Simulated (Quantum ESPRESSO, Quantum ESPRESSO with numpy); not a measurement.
# What limits the mobility in BP, part 2 of 2

Aim: how strongly do carriers in BP couple to the lattice, and what mobility can be expected?

Quantum ESPRESSO 7.5; DFT LDA, scalar-relativistic, plane waves, GBRV ultrasoft pseudopotentials.

So far. Step 5 (Zone-centre phonons and dielectric response): The three lowest modes stand at up to 9 cm⁻¹ in size, where pure translations would give zero. Step 6 (Modes, infrared intensities and the static constant): The highest mode in this list at Γ, 796.2 cm⁻¹, is mostly motion of B (74 % of the kinetic energy). The strongest infrared line lies at 796 cm⁻¹ (T_2 G_15 P_4 I+R).

### 8. Models fed with these numbers

The masses and dielectric data now enter closed formulas: Feynman's polaron for polar coupling, and, with the potentials and the stiffness, relaxation times for acoustic, polar and impurity scattering.

This step: DFT LDA, scalar-relativistic, plane waves, GBRV ultrasoft pseudopotentials (Quantum ESPRESSO with numpy post-processing).

This step gave:

- electron hydrogenic level: 47.4 meV, effective-mass donor or acceptor, conductivity mass and static constant
- electron bohr radius: 16.2 Å
- hole hydrogenic level: 52.6 meV, effective-mass donor or acceptor, conductivity mass and static constant
- hole bohr radius: 14.5 Å
- Fröhlich estimate of the gap shift: -2 meV, zero-point, weak-coupling estimate
- Wannier exciton binding: 25.6, 24.9 meV, with eps_inf and with eps_static

Parabolic valleys; elastic rates added, polar scattering with in-scattering (Rode's ladder). Electrons at 300 K, model:

```
n = N_ionised (cm^-3)  mobility (cm²/Vs)  |S| (uV/K)  conductivity (S/cm)  power factor (uW/cm K²)
              1.00e15               3410        1083                0.547                    0.641
              1.00e16               2790         901                 4.48                     3.63
              1.00e17               1650         735                 26.4                     14.3
              1.00e18                666         571                  107                     34.9
              1.00e19                302         370                  485                     66.4
              1.00e20                232         154                 3720                     88.1
```

Parabolic valleys; elastic rates added, polar scattering with in-scattering (Rode's ladder). Holes at 300 K, model:

```
n = N_ionised (cm^-3)  mobility (cm²/Vs)  |S| (uV/K)  conductivity (S/cm)  power factor (uW/cm K²)
              1.00e15               3240        1047                 0.52                     0.57
              1.00e16               2660         866                 4.26                     3.19
              1.00e17               1560         700                   25                     12.2
              1.00e18                618         537                 99.1                     28.6
              1.00e19                257         342                  412                     48.2
              1.00e20                152         139                 2440                     47.3
```

Isotropic Froehlich model, one effective LO mode; binding, v, w, mass and radius near 0 K, while the mobility takes v and w at 300 K. Polarons, by row:

```
 carrier  Froehlich alpha  alpha hw (meV)  Feynman binding energy (meV)     v     w  model mass v²/w² (band masses)  radius (Å)  Hellwarth mobility at 300 K (cm²/Vs)
electron          0.00982           0.975                         0.979  2.95  2.95                               1         257                                 29200
    hole           0.0108            1.07                          1.08  2.95  2.95                               1         222                                 23900
```

300 K, model. The mobility by carriers; values in cm²/Vs:

```
carriers (cm^-3)  electron, mobility  hole, mobility
          1.0e15                3410            3240
          1.0e16                2790            2660
          1.0e17                1650            1560
          1.0e18                 666             618
          1.0e19                 302             257
          1.0e20                 232             152
```

Models at n = N_ionised = 1e16 cm^-3; no intervalley or optical deformation scattering. Table of electron mobility by temperature; values in cm²/Vs:

```
temperature (K)  Hellwarth polaron  acoustic  polar optical  impurity  total
            100              2.4e7     20100          2.2e8     11300   5500
            150              7.5e5     11000          4.9e6     17900   4990
            200              1.4e5      7120          7.2e5     25200   4160
            300              29200      3870          97800     41200   2790
            400              13800      2520          33300     58900   1950
            500               8890      1800          16900     78000   1440
            700               5400      1090           7560     1.2e5    893
```

Models at n = N_ionised = 1e16 cm^-3; no intervalley or optical deformation scattering. Table of hole mobility by temperature; values in cm²/Vs:

```
temperature (K)  Hellwarth polaron  acoustic  polar optical  impurity  total
            100              2.0e7     19300          1.8e8     10800   5250
            150              6.1e5     10500          4.0e6     17200   4780
            200              1.2e5      6810          5.9e5     24300   3980
            300              23900      3710          80100     39900   2660
            400              11300      2410          27300     57100   1840
            500               7260      1720          13800     75700   1350
            700               4410      1040           6190     1.2e5    836
```

Formulas: α = (e²/4πε₀ħ)(1/ε∞ − 1/ε₀)√(m/2ħω) with the density-of-states mass of one valley; Feynman's variational v and w at temperature (Ōsaka), with Hellwarth's mobility on the conductivity mass; acoustic rate ∝ D² kT g(E)/C; Brooks–Herring impurities; elastic rates added at each energy, and the polar term solved with its in-scattering on Rode's ladder of energies E ± ħω; hydrogenic level 13.6 eV · m/ε₀² on the conductivity mass. The relaxation-time rows were computed again from the same inputs, since a first pass had left out the in-scattering and read low.

The models took:

| Quantity | Value |
| --- | --- |
| masses from | DFT LDA, scalar-relativistic, plane waves, GBRV ultrasoft pseudopotentials  |
| coupling from | DFT LDA, scalar-relativistic, plane waves, GBRV ultrasoft pseudopotentials  |
| ε∞ | 9.292  |
| ε static | 9.409  |
| LO energy | 99.33 meV, effective (Hellwarth-Biaggio B) |
| longitudinal modulus | 373.7 GPa |
| potential reference | electrostatic potential at the nuclei  |
| electron DOS mass | 0.395 m_e, one valley and band |
| electron conductivity mass | 0.308 m_e |
| electron valleys or bands | 6  |
| electron deformation potential | 8.78 eV (0.5 at least) |
| hole DOS mass | 0.48 m_e, one valley and band |
| hole conductivity mass | 0.342 m_e |
| hole valleys or bands | 3  |
| hole deformation potential | 7.36 eV (0.5 at least) |

### 9. Outcome

```yaml
electron_polaron: α = 0.00982, binding 0.979 meV, Hellwarth mobility (polar modes) 29200 cm²/Vs at 300 K
hole_polaron: α = 0.0108, binding 1.08 meV, Hellwarth mobility (polar modes) 23900 cm²/Vs at 300 K
electron_mobility_model_300_k_1e17_cm_minus3: 1650 cm²/Vs
hole_mobility_model_300_k_1e17_cm_minus3: 1560 cm²/Vs
electron_hydrogenic_level: 47.4 meV, effective-mass donor or acceptor, conductivity mass and static constant
electron_bohr_radius: 16.2 Å
hole_hydrogenic_level: 52.6 meV, effective-mass donor or acceptor, conductivity mass and static constant
hole_bohr_radius: 14.5 Å
froehlich_estimate_of_the_gap_shift: -2 meV, zero-point, weak-coupling estimate
wannier_exciton_binding: 25.6, 24.9 meV, with eps_inf and with eps_static
```

**Reading.** The relaxation-time mobilities include in-scattering, computed again from the inputs after a first pass without it. Both carriers couple weakly to the polar modes (α under 1), and a band picture holds. Two models stand side by side: the polaron model dresses the carrier and counts polar modes alone, while the relaxation-time model keeps the bare mass and adds acoustic and impurity scattering, so their mobilities need not agree. Hellwarth's formula also reads low where kT is well under the phonon energy, by about 3kT/2ħω. For electrons at 300 K and 1e16 cm⁻³ the acoustic scattering limits the model's mobility. For holes at 300 K and 1e16 cm⁻³ the acoustic scattering limits the model's mobility. These are closed-form models on parabolic, isotropic bands, good for trends. They leave out intervalley, optical deformation and piezoelectric scattering, so where polar coupling is weak the mobilities can be several times too high, for holes up to ten times. Semilocal functionals usually give gaps that are too small, and light masses that are too light along with them. Without spin–orbit coupling the valence top is threefold; the coupling would split off one band and change the heavy-hole masses.

Measured cost of this study's runs, whether or not they are used above (LDA, BP, 2 atoms, cutoff 40 Ry), on shared hosts:

| program | run | k-mesh | hardware | runs | wall time |
| --- | --- | --- | --- | --- | --- |
| Quantum ESPRESSO's pw.x | SCF | 10×10×10 | 4 MPI ranks of Arm Neoverse V2 | 1 | 2.3 s |
| Quantum ESPRESSO's pw.x | bands at fixed density | – | 4 MPI ranks of Arm Neoverse V2 | 1 | 5.9 s |
| Quantum ESPRESSO's ph.x | phonons by linear response | 10×10×10 | 4 MPI ranks of Arm Neoverse V2 | 1 | 14 s |
| Quantum ESPRESSO's dynmat.x | zone-centre modes, IR and Raman | 10×10×10 | 1 thread of Arm Neoverse V2 | 2 | 0.47 s each |

Each time is that of one step. Some steps read the files of earlier runs, which need not all be listed here.

[Launcher and loader lines and one remark on files are left out of these logs.]

[Logs are printed without paths, hosts, clocks, repeated set-up lines and the standing remarks that a program may print on its own settings, such as how far it seeks lower states.]

[Hosts, paths, dates, database ids (printed as entryN), source tags and the programs' standing remarks are cut or masked in the printed files.]
